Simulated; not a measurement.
# Ba_Al (+1) in a 72-atom cell of AlN (P6_3mc)

Aim: the structure, spin and electronic states of Ba_Al in AlN (P6_3mc) with charge +1. The model is a cell of 72 host atoms with 1 Al taken out and 1 Ba put in.

Method: plane-wave PAW DFT, r2SCAN; relaxation and single points of a defect supercell at fixed charge in a uniform background.

### 1. Set-up

The cell holds 72 atoms: 35 Al, 36 N and 1 Ba. Its edges and angles: a = 9.320 Å, b = 9.320 Å, c = 9.956 Å, α = 90.0°, β = 90.0°, γ = 120.0°. It derives from AlN (space group P6_3mc). Nearest the centre at fractional (0.444, 0.556, 0.500): Ba34 at 0.00 Å, N11 at 1.89 Å, N43 at 1.89 Å, N35 at 1.89 Å, N40 at 1.90 Å, Al9 at 3.07 Å, Al13 at 3.07 Å, Al41 at 3.07 Å. The cell carries charge +1.

Coordinates:

```xyz
72
Lattice="9.3196 0.0000 0.0000 -4.6598 8.0710 0.0000 0.0000 0.0000 9.9565" Properties=species:S:1:pos:R:3 pbc="T T T"
Al    1.5533    0.8968    2.4852
Al    0.0000    1.7936    4.9743
N     1.5533    0.8968    4.3848
N     0.0000    1.7936    1.8957
Al    1.5533    0.8968    7.4634
Al    0.0000    1.7936    9.9525
N     1.5533    0.8968    9.3631
N     0.0000    1.7936    6.8739
Al    0.0000    3.5871    2.4852
Al   -1.5533    4.4839    4.9743
N     0.0000    3.5871    4.3848
N    -1.5533    4.4839    1.8957
Al    0.0000    3.5871    7.4634
Al   -1.5533    4.4839    9.9525
N     0.0000    3.5871    9.3631
N    -1.5533    4.4839    6.8739
Al   -1.5533    6.2774    2.4852
Al   -3.1065    7.1742    4.9743
N    -1.5533    6.2774    4.3848
N    -3.1065    7.1742    1.8957
Al   -1.5533    6.2774    7.4634
Al   -3.1065    7.1742    9.9525
N    -1.5533    6.2774    9.3631
N    -3.1065    7.1742    6.8739
Al    4.6598    0.8968    2.4852
Al    3.1065    1.7936    4.9743
N     4.6598    0.8968    4.3848
N     3.1065    1.7936    1.8957
Al    4.6598    0.8968    7.4634
Al    3.1065    1.7936    9.9525
N     4.6598    0.8968    9.3631
N     3.1065    1.7936    6.8739
Al    3.1065    3.5871    2.4852
Ba    1.5533    4.4839    4.9743
N     3.1065    3.5871    4.3848
N     1.5533    4.4839    1.8957
Al    3.1065    3.5871    7.4634
Al    1.5533    4.4839    9.9525
N     3.1065    3.5871    9.3631
N     1.5533    4.4839    6.8739
Al    1.5533    6.2774    2.4852
Al    0.0000    7.1742    4.9743
N     1.5533    6.2774    4.3848
N     0.0000    7.1742    1.8957
Al    1.5533    6.2774    7.4634
Al    0.0000    7.1742    9.9525
N     1.5533    6.2774    9.3631
N     0.0000    7.1742    6.8739
Al    7.7663    0.8968    2.4852
Al    6.2130    1.7936    4.9743
N     7.7663    0.8968    4.3848
N     6.2130    1.7936    1.8957
Al    7.7663    0.8968    7.4634
Al    6.2130    1.7936    9.9525
N     7.7663    0.8968    9.3631
N     6.2130    1.7936    6.8739
Al    6.2130    3.5871    2.4852
Al    4.6598    4.4839    4.9743
N     6.2130    3.5871    4.3848
N     4.6598    4.4839    1.8957
Al    6.2130    3.5871    7.4634
Al    4.6598    4.4839    9.9525
N     6.2130    3.5871    9.3631
N     4.6598    4.4839    6.8739
Al    4.6598    6.2774    2.4852
Al    3.1065    7.1742    4.9743
N     4.6598    6.2774    4.3848
N     3.1065    7.1742    1.8957
Al    4.6598    6.2774    7.4634
Al    3.1065    7.1742    9.9525
N     4.6598    6.2774    9.3631
N     3.1065    7.1742    6.8739
```

Known beforehand: the electronic dielectric constant, (4.49, 4.49, 4.72), and the static one, (8.15, 8.15, 9.65), computed on the host (DFPT, PBEsol, on the r2SCAN cell), and a cell off the functional's own equilibrium shifts the ionic part.

The cell's shortest repeat is 9.3 Å.

### 2. Relaxing the atoms, r2SCAN

Random displacements of about 0.05 Å break the site symmetry at the start, so that the relaxation can reach a distorted minimum if there is one. Forces are taken at one point at (¼, ¼, ¼). The cell holds 1 electron fewer than the neutral one, with a uniform background that keeps it neutral on the whole.

qp1.relax/input.yaml reads:

```yaml
crystal:
  lattice:
    - [9.31956554, 9.0e-08, 0.0]
    - [-4.65978284, 8.07098046, 0.0]
    - [0.0, 0.0, 9.95647772]
  atoms:
    - { symbol: Al, position: [0.22222222, 0.11111111, 0.24960167] }
    - { symbol: Al, position: [0.11111111, 0.22222222, 0.49960167] }
    - { symbol: "N", position: [0.22222222, 0.11111111, 0.44039833] }
    - { symbol: "N", position: [0.11111111, 0.22222222, 0.19039833] }
    - { symbol: Al, position: [0.22222222, 0.11111111, 0.74960167] }
    - { symbol: Al, position: [0.11111111, 0.22222222, 0.99960167] }
    - { symbol: "N", position: [0.22222222, 0.11111111, 0.94039833] }
    - { symbol: "N", position: [0.11111111, 0.22222222, 0.69039833] }
    - { symbol: Al, position: [0.22222222, 0.44444444, 0.24960167] }
    - { symbol: Al, position: [0.11111111, 0.55555556, 0.49960167] }
    - { symbol: "N", position: [0.22222222, 0.44444444, 0.44039833] }
    - { symbol: "N", position: [0.11111111, 0.55555556, 0.19039833] }
    - { symbol: Al, position: [0.22222222, 0.44444444, 0.74960167] }
    - { symbol: Al, position: [0.11111111, 0.55555556, 0.99960167] }
    - { symbol: "N", position: [0.22222222, 0.44444444, 0.94039833] }
    - { symbol: "N", position: [0.11111111, 0.55555556, 0.69039833] }
    - { symbol: Al, position: [0.22222222, 0.77777778, 0.24960167] }
    - { symbol: Al, position: [0.11111111, 0.88888889, 0.49960167] }
    - { symbol: "N", position: [0.22222222, 0.77777778, 0.44039833] }
    - { symbol: "N", position: [0.11111111, 0.88888889, 0.19039833] }
    - { symbol: Al, position: [0.22222222, 0.77777778, 0.74960167] }
    - { symbol: Al, position: [0.11111111, 0.88888889, 0.99960167] }
    - { symbol: "N", position: [0.22222222, 0.77777778, 0.94039833] }
    - { symbol: "N", position: [0.11111111, 0.88888889, 0.69039833] }
    - { symbol: Al, position: [0.55555556, 0.11111111, 0.24960167] }
    - { symbol: Al, position: [0.44444444, 0.22222222, 0.49960167] }
    - { symbol: "N", position: [0.55555556, 0.11111111, 0.44039833] }
    - { symbol: "N", position: [0.44444444, 0.22222222, 0.19039833] }
    - { symbol: Al, position: [0.55555556, 0.11111111, 0.74960167] }
    - { symbol: Al, position: [0.44444444, 0.22222222, 0.99960167] }
    - { symbol: "N", position: [0.55555556, 0.11111111, 0.94039833] }
    - { symbol: "N", position: [0.44444444, 0.22222222, 0.69039833] }
    - { symbol: Al, position: [0.55555556, 0.44444444, 0.24960167] }
    - { symbol: Ba, position: [0.44444444, 0.55555556, 0.49960167] }
    - { symbol: "N", position: [0.55555556, 0.44444444, 0.44039833] }
    - { symbol: "N", position: [0.44444444, 0.55555556, 0.19039833] }
    - { symbol: Al, position: [0.55555556, 0.44444444, 0.74960167] }
    - { symbol: Al, position: [0.44444444, 0.55555556, 0.99960167] }
    - { symbol: "N", position: [0.55555556, 0.44444444, 0.94039833] }
    - { symbol: "N", position: [0.44444444, 0.55555556, 0.69039833] }
    - { symbol: Al, position: [0.55555556, 0.77777778, 0.24960167] }
    - { symbol: Al, position: [0.44444444, 0.88888889, 0.49960167] }
    - { symbol: "N", position: [0.55555556, 0.77777778, 0.44039833] }
    - { symbol: "N", position: [0.44444444, 0.88888889, 0.19039833] }
    - { symbol: Al, position: [0.55555556, 0.77777778, 0.74960167] }
    - { symbol: Al, position: [0.44444444, 0.88888889, 0.99960167] }
    - { symbol: "N", position: [0.55555556, 0.77777778, 0.94039833] }
    - { symbol: "N", position: [0.44444444, 0.88888889, 0.69039833] }
    - { symbol: Al, position: [0.88888889, 0.11111111, 0.24960167] }
    - { symbol: Al, position: [0.77777778, 0.22222222, 0.49960167] }
    - { symbol: "N", position: [0.88888889, 0.11111111, 0.44039833] }
    - { symbol: "N", position: [0.77777778, 0.22222222, 0.19039833] }
    - { symbol: Al, position: [0.88888889, 0.11111111, 0.74960167] }
    - { symbol: Al, position: [0.77777778, 0.22222222, 0.99960167] }
    - { symbol: "N", position: [0.88888889, 0.11111111, 0.94039833] }
    - { symbol: "N", position: [0.77777778, 0.22222222, 0.69039833] }
    - { symbol: Al, position: [0.88888889, 0.44444444, 0.24960167] }
    - { symbol: Al, position: [0.77777778, 0.55555556, 0.49960167] }
    - { symbol: "N", position: [0.88888889, 0.44444444, 0.44039833] }
    - { symbol: "N", position: [0.77777778, 0.55555556, 0.19039833] }
    - { symbol: Al, position: [0.88888889, 0.44444444, 0.74960167] }
    - { symbol: Al, position: [0.77777778, 0.55555556, 0.99960167] }
    - { symbol: "N", position: [0.88888889, 0.44444444, 0.94039833] }
    - { symbol: "N", position: [0.77777778, 0.55555556, 0.69039833] }
    - { symbol: Al, position: [0.88888889, 0.77777778, 0.24960167] }
    - { symbol: Al, position: [0.77777778, 0.88888889, 0.49960167] }
    - { symbol: "N", position: [0.88888889, 0.77777778, 0.44039833] }
    - { symbol: "N", position: [0.77777778, 0.88888889, 0.19039833] }
    - { symbol: Al, position: [0.88888889, 0.77777778, 0.74960167] }
    - { symbol: Al, position: [0.77777778, 0.88888889, 0.99960167] }
    - { symbol: "N", position: [0.88888889, 0.77777778, 0.94039833] }
    - { symbol: "N", position: [0.77777778, 0.88888889, 0.69039833] }
  host:
    repeats: [3, 3, 2]
    atoms:
      - { symbol: Al, position: [0.66666667, 0.33333333, 0.49920333] }
      - { symbol: Al, position: [0.33333333, 0.66666667, 0.99920333] }
      - { symbol: "N", position: [0.66666667, 0.33333333, 0.88079667] }
      - { symbol: "N", position: [0.33333333, 0.66666667, 0.38079667] }
total_charge: 1
basis:
  ecutwfc: 500
  xc_grid: 2
hamiltonian:
  xc: r2scan
  pseudopotentials: { kind: paw, paw: { folder: soft_1 } }
kpoints:
  mp_grid: { grid: [1, 1, 1], shift: [0.25, 0.25, 0.25] }
scf:
  occupations: { method: fixed }
  max_iter: 100
output:
  forces: true
  charged_corrections:
    epsilon: [4.49, 4.49, 4.72]
    static_epsilon: [8.15, 8.15, 9.65]
    defect_position: [0.444444, 0.555556, 0.499602]
relax:
  f_tol: 0.02
  max_steps: 80
  random_displacement: { amplitude: 0.05, seed: 4044 }
checkpoint:
  write: "../qp1.relax.run"
  compress: false
  write_wavefunctions: true
  write_every: 100000
```

Command:

```sh
$ dft run input.yaml --threads 4 --pin off --max-ram 7536MiB --backend cpu --events-out ev --progress --plain --runs-dir out
```

Numbers of over 12 decimals in the logs are rounded to 6 here.

The log of the run:

```text
[... repeated set-up lines and file paths are left out, and long positions are rounded to six places ...]
Engine: dft, aarch64-unknown-linux-gnu
Pseudopotentials: kind: paw
Pseudopotential: Al, paw, valence charge 3, recommended cutoff 500 eV (meta_gga), soft_1/Al.paw
Pseudopotential: N, paw, valence charge 5, recommended cutoff 500 eV (meta_gga), soft_1/N.paw
Pseudopotential: Ba, paw, valence charge 10, recommended cutoff 500 eV (meta_gga), soft_1/Ba.paw
Functional definition: r2SCAN
  parameter k0 = 0.174
  parameter k1 = 0.065
  parameter a1 = 4.9479
  exchange = r2scan_x(k0 = k0, k1 = k1, a1 = a1)
  correlation = r2scan_c
Crystal: 72 atoms, lattice volume = 748.907 Å³
Basis set: ecut = 500 eV, 18913 PW (Γ), exchange–correlation on 144×144×150 points (8 copies of the dense FFT grid, shifted against one another)
Bands: 219, of which v1, the nominal top of the filled ones, is band 147 counted from 1 (146 counted from 0)
Symmetry: 1 space group operations
k-points: 1
Non-local potential: Al, projectors of the file, l = 0: 2, l = 1: 2, l = 2: 1
Non-local potential: N, projectors of the file, l = 0: 2, l = 1: 2, l = 2: 1
Non-local potential: Ba, projectors of the file, l = 0: 3, l = 1: 2, l = 2: 2, l = 3: 2
PAW form: soft (Blöchl's): semilocal exchange-correlation on the pseudo side does not see the compensation charge
PAW frozen core: Al, regenerated for the run's functional (the file was generated under x = pbe(κ = 0.804, μ = 0.219515), c = pbe(β = 0.066725))
PAW frozen core: N, regenerated for the run's functional (the file was generated under x = pbe(κ = 0.804, μ = 0.219515), c = pbe(β = 0.066725))
PAW frozen core: Ba, regenerated for the run's functional (the file was generated under x = pbe(κ = 0.804, μ = 0.219515), c = pbe(β = 0.066725))
PAW one-centre angular grid: Al, 302 points (default); XC on 160 Gauss nodes
PAW one-centre angular grid: N, 302 points (default); XC on 160 Gauss nodes
PAW one-centre angular grid: Ba, 302 points (default); XC on 160 Gauss nodes
Initial density: superposition of atomic densities (chi_scale 0.1, normalization cell, long waves kept (reshape's long-wave potential 0.26 eV rms))
Initial wavefunctions: pseudopotential atomic-orbital guess
Functional: x = r2scan, c = r2scan; τ floored in thin density (d = 2e-4 eV/Å³)
SCF iter   1: F=—  HF=-38885.853954 eV  |F-HF|=—  |Δ(HF+E_count)|=         —  Δρ=1.40e-1  dr2=2.17e2  dr2_τ=2.06e1  ethr=3.10e-3  ⟨swp⟩=5.0  Hψ=748  notcnv=0  defer=70
preconditioner: auto → Resta (q_TF=auto, 2.335 Å⁻¹)  ε∞=3.4  [insulator: Δε(μ)=0.034 eV  Ē_g=15.122 eV  n_scr=156 (ndim 8)  ℏωp=23.2 eV  f_vac=0.000  ε∞_Penn≈3.4]
SCF iter   2: F=—  HF=-38836.470444 eV  |F-HF|=—  |Δ(HF+E_count)|=    4.94e1  Δρ=5.22e-2  dr2=1.70e1  dr2_τ=4.43e0  ethr=3.10e-3  ⟨swp⟩=4.0  Hψ=389  notcnv=0  defer=70
SCF iter   3: F=—  HF=-38839.190383 eV  |F-HF|=—  |Δ(HF+E_count)|=    2.72e0  Δρ=2.99e-2  dr2=4.54e0  dr2_τ=4.81e-1  ethr=3.10e-3  ⟨swp⟩=2.0  Hψ=377  notcnv=0  defer=70
SCF iter   4: F=—  HF=-38839.937608 eV  |F-HF|=—  |Δ(HF+E_count)|=   7.47e-1  Δρ=2.13e-2  dr2=3.32e0  dr2_τ=3.43e-1  ethr=1.54e-3  ⟨swp⟩=3.0  Hψ=376  notcnv=0  defer=69
SCF iter   5: F=—  HF=-38839.543447 eV  |F-HF|=—  |Δ(HF+E_count)|=   3.94e-1  Δρ=6.69e-3  dr2=3.42e-1  dr2_τ=4.62e-2  ethr=1.13e-3  ⟨swp⟩=3.0  Hψ=301  notcnv=0  defer=70
SCF iter   6: F=—  HF=-38839.512216 eV  |F-HF|=—  |Δ(HF+E_count)|=   3.12e-2  Δρ=2.49e-3  dr2=4.36e-2  dr2_τ=6.68e-3  ethr=1.16e-4  ⟨swp⟩=3.0  Hψ=376  notcnv=0  defer=70
SCF iter   7: F=—  HF=-38839.513636 eV  |F-HF|=—  |Δ(HF+E_count)|=   1.42e-3  Δρ=2.58e-3  dr2=3.99e-2  dr2_τ=3.51e-3  ethr=1.48e-5  ⟨swp⟩=3.0  Hψ=301  notcnv=0  defer=70
SCF iter   8: F=—  HF=-38839.511410 eV  |F-HF|=—  |Δ(HF+E_count)|=   2.23e-3  Δρ=8.58e-4  dr2=4.73e-3  dr2_τ=2.84e-4  ethr=1.36e-5  ⟨swp⟩=2.0  Hψ=155  notcnv=0  defer=70
SCF iter   9: F=—  HF=-38839.510985 eV  |F-HF|=—  |Δ(HF+E_count)|=   4.26e-4  Δρ=3.57e-4  dr2=8.12e-4  dr2_τ=1.11e-4  ethr=1.61e-6  ⟨swp⟩=2.0  Hψ=365  notcnv=0  defer=70
SCF iter  10: F=—  HF=-38839.511020 eV  |F-HF|=—  |Δ(HF+E_count)|=   3.56e-5  Δρ=1.31e-4  dr2=9.99e-5  dr2_τ=7.96e-6  ethr=2.76e-7  ⟨swp⟩=2.0  Hψ=295  notcnv=0  defer=70
SCF iter  11: F=—  HF=-38839.511041 eV  |F-HF|=—  |Δ(HF+E_count)|=   2.07e-5  Δρ=4.52e-5  dr2=1.25e-5  dr2_τ=1.12e-6  ethr=3.40e-8  ⟨swp⟩=2.0  Hψ=259  notcnv=0  defer=70
SCF iter  12: F=-38839.511041 eV  HF=-38839.511042 eV  |F-HF|=5.22e-7  |Δ(HF+E_count)|=   9.98e-7  Δρ=1.54e-5  dr2=1.39e-6  dr2_τ=1.65e-7  ethr=3.40e-9  ⟨swp⟩=4.0  Hψ=518  notcnv=0
SCF 1 converged in 12 iterations: F = -38839.511041 eV  dr2 = 1.39e-6
  greatest PAW one-centre occupation: 0.965 electrons in one spin orbital (limit 2), on the Ba atom at site 33 (counted from 0), in its partial waves of l = 0
relax step   1: F+E_penalty+E_count = -38839.51104135 eV  Δ(F+E_penalty+E_count) = +0.000e0 eV  max|allowed force component| = 1.147e1 eV/Å  Δτ_max = 0.0000 Å  (12 SCF iters, dr2 threshold 1.00e-5 eV, accepted)
[...]
relax step   2: F+E_penalty+E_count = -38846.40993622 eV  Δ(F+E_penalty+E_count) = -6.899e0 eV  max|allowed force component| = 5.292e0 eV/Å  Δτ_max = 0.1948 Å  (8 SCF iters, dr2 threshold 1.00e-4 eV, accepted)
[...]
relax step  16: F+E_penalty+E_count = -38850.47921805 eV  Δ(F+E_penalty+E_count) = -3.124e-2 eV  max|allowed force component| = 2.250e-1 eV/Å  Δτ_max = 0.0727 Å  (8 SCF iters, dr2 threshold 1.00e-4 eV, accepted)
relax step  17: F+E_penalty+E_count = -38850.49487889 eV  Δ(F+E_penalty+E_count) = -1.566e-2 eV  max|allowed force component| = 1.186e-1 eV/Å  Δτ_max = 0.0595 Å  (8 SCF iters, dr2 threshold 1.31e-5 eV, accepted)
relax step  18: F+E_penalty+E_count = -38850.49937166 eV  Δ(F+E_penalty+E_count) = -4.493e-3 eV  max|allowed force component| = 5.530e-2 eV/Å  Δτ_max = 0.0241 Å  (8 SCF iters, dr2 threshold 3.65e-6 eV, accepted)
relax step  19: F+E_penalty+E_count = -38850.49980726 eV  Δ(F+E_penalty+E_count) = -4.356e-4 eV  max|allowed force component| = 2.010e-2 eV/Å  Δτ_max = 0.0061 Å  (8 SCF iters, dr2 threshold 6.65e-7 eV, accepted)
[...]
relax step  20: F+E_penalty+E_count = -38850.49992917 eV  Δ(F+E_penalty+E_count) = -1.219e-4 eV  max|allowed force component| = 6.670e-3 eV/Å  Δτ_max = 0.0025 Å  (6 SCF iters, accepted)
NSCF: frozen V_eff on 1 k-points
the band table was solved once a step of the walk had ended and its energy, with any forces and stress, was formed, with the checks that follow a solve (1151 applications of the Hamiltonian). They found nothing against the state; [...]
iter 1 solved again at ethr=3.05e-11 eV; its pass at ethr=3.10e-3 eV (dr2=8.96e-8 eV) is discarded
SCF iter   1: F=—  HF=-38850.499929 eV  |F-HF|=—  |Δ(HF+E_count)|=         —  Δρ=3.76e-6  dr2=8.95e-8  dr2_τ=7.72e-9  ethr=3.05e-11  ⟨swp⟩=1.0  Hψ=608  notcnv=0
SCF iter   2: F=-38850.499929 eV  HF=-38850.499929 eV  |F-HF|=1.51e-8  |Δ(HF+E_count)|=   1.21e-8  Δρ=2.59e-6  dr2=5.33e-8  dr2_τ=3.57e-9  ethr=3.04e-11  ⟨swp⟩=3.0  Hψ=517  notcnv=0
SCF 21 converged in 2 iterations: F = -38850.499929 eV  dr2 = 5.33e-8
NSCF: frozen V_eff on 1 k-points
the band table was solved once a step of the walk had ended and its energy, with any forces and stress, was formed, with the checks that follow a solve (776 applications of the Hamiltonian). They found nothing against the state; [...]
SCF converged after 2 iterations
Free energy (F): -38850.499929 eV
Harris-Foulkes:  -38850.499929 eV  (|F-HF|=1.51e-8)
Internal energy: -38850.499929 eV  (E = F + TS)
E sigma→0 (E₀):  -38850.499929 eV
Fermi energy:    7.681137 eV
--- Per-component energies (eV) ---
  E_band       = 457.599394
  E_kinetic    = 5825.602657
  E_local      = -7712.016577  (includes V_loc(G=0)·N_el)
  E_nonlocal   = 1660.647552
  E_hartree    = 2863.562209
  E_xc         = -3612.601974
  E_vxc        = -4348.145634  (∫ρ·V_xc dr)
  E_paw        = -26531.723780  (= ΣΔE_a)
  E_vpaw       = -927.411597  (= ΣTr[D̂ρ^β])
  E_aug_tail   = 0.000306  (compensation charges beyond the density's cutoff)
  E_vtau       = 231.798531  (kinetic-family band-sum trace: ∫τ·v_τ [+ j·A + Jᵃ·Aᵃ] dr)
  E_ewald      = -11340.872625
  E_core_change = -3.097697  (= ΣΔE_core)
  E_smearing   = -0.000000  (= −TS)
  E_closure    = 0.000000  (closes the sum)
  E_deformation_potential = 17.846376  (in the stress; not in F)
  Σ components = -38850.499929   (vs F -38850.499929, Δ=0.00e0)
--- Forces (eV/Å), atoms counted from 1 ---
  atom   1  Al     0.00050799    -0.00057393    -0.00042484
  atom   2  Al    -0.00103443    -0.00111844     0.00052350
  [... 6 atoms left out ...]
  atom   9  Al    -0.00009594     0.00029189    -0.00124874
  [... 1 atom left out ...]
  atom  11  N      0.00019653     0.00239422     0.00154534
  [... 1 atom left out ...]
  atom  13  Al    -0.00244206     0.00062058     0.00072532
  [... 20 atoms left out ...]
  atom  34  Ba    -0.00067832     0.00332023    -0.00718565
  atom  35  N      0.00152603    -0.00178576    -0.00045905
  [... 1 atom left out ...]
  atom  37  Al     0.00050833    -0.00071718     0.00200836
  [... 2 atoms left out ...]
  atom  40  N     -0.00171280    -0.00020663     0.00213174
  atom  41  Al    -0.00083722    -0.00123626    -0.00243254
  [... 1 atom left out ...]
  atom  43  N     -0.00229745     0.00187557     0.00104619
  [... 1 atom left out ...]
  atom  45  Al    -0.00041718     0.00096194    -0.00030345
  [... 27 atoms left out ...]
  max |Σ_I F_I| component: 3.14e-2 eV/Å
--- Charged-cell corrections in eV (Makov–Payne, q = +1.000 e, ε = [8.150, 8.150, 9.650]) ---
  F (periodic)     = -38850.499929  (uncorrected; the corrections below are reported, never added to it)
  E_corr1          = +0.262777  (monopole, q²α_M/2ε̄L, of the cell on which ε is isotropic)
  F Makov-Payne    = -38850.237152  (F + E_corr1; no measured alignment; for a localised charge, not one spread in a band: unchecked)
  no potential alignment in this run, which stands beside a crystal: run the host's input off dft write-host-input, and read the two finished runs by dft place-levels (neither reads a slab, a wire or a sheet, whose cell leaves a vacuum)
--- Band table (eV) ---
  k-point 0: bands = ["-18.3310", "-8.5408", "-8.3605", "-8.1300", [... 211 left out ...] "18.1192", "18.1724", "18.2462", "18.3220"]
--- Relaxed structure (20 steps of the walk, 18 accepted, 0 SCFs on fresh bases) ---
  F+E_penalty+E_count = -38850.49992917 eV   max|allowed force component| = 6.670e-3 eV/Å
  atoms:
    - { symbol: Al, position: [0.221630, 0.111204, 0.248633] }
    - { symbol: Al, position: [0.104517, 0.218752, 0.501223] }
    [... 6 atoms left out ...]
    - { symbol: Al, position: [0.215439, 0.442353, 0.242910] }
    [... 1 atom left out ...]
    - { symbol: N, position: [0.186211, 0.430381, 0.431090] }
    [... 1 atom left out ...]
    - { symbol: Al, position: [0.214504, 0.444122, 0.760645] }
    [... 20 atoms left out ...]
    - { symbol: Ba, position: [0.463796, 0.534525, 0.493745] }
    - { symbol: N, position: [0.593544, 0.406312, 0.417396] }
    [... 1 atom left out ...]
    - { symbol: Al, position: [0.556038, 0.443640, 0.763034] }
    [... 2 atoms left out ...]
    - { symbol: N, position: [0.440448, 0.559048, 0.730387] }
    - { symbol: Al, position: [0.557098, 0.783926, 0.243165] }
    [... 1 atom left out ...]
    - { symbol: N, position: [0.568872, 0.812403, 0.431143] }
    [... 1 atom left out ...]
    - { symbol: Al, position: [0.555450, 0.785018, 0.760546] }
    [... 27 atoms left out ...]
```

The job ended after 4.8 min (4 threads of Arm Neoverse V1, shared host; peak memory 1.7 GiB; 18 min of CPU time).

[end of part 1 of 2]

[Logs are printed without paths, hosts, clocks, repeated set-up lines and the standing remarks that a program may print on its own settings, such as how far it seeks lower states.]

[Hosts, paths, dates, database ids (printed as entryN), source tags and the programs' standing remarks are cut or masked in the printed files.]

[A defect's name tells the site on which it was built; relaxed atoms can leave that site.]

[For some hosts the program warned that the k-mesh of the response run may be too coarse for force constants and the static dielectric constant; such warnings are not shown here.]
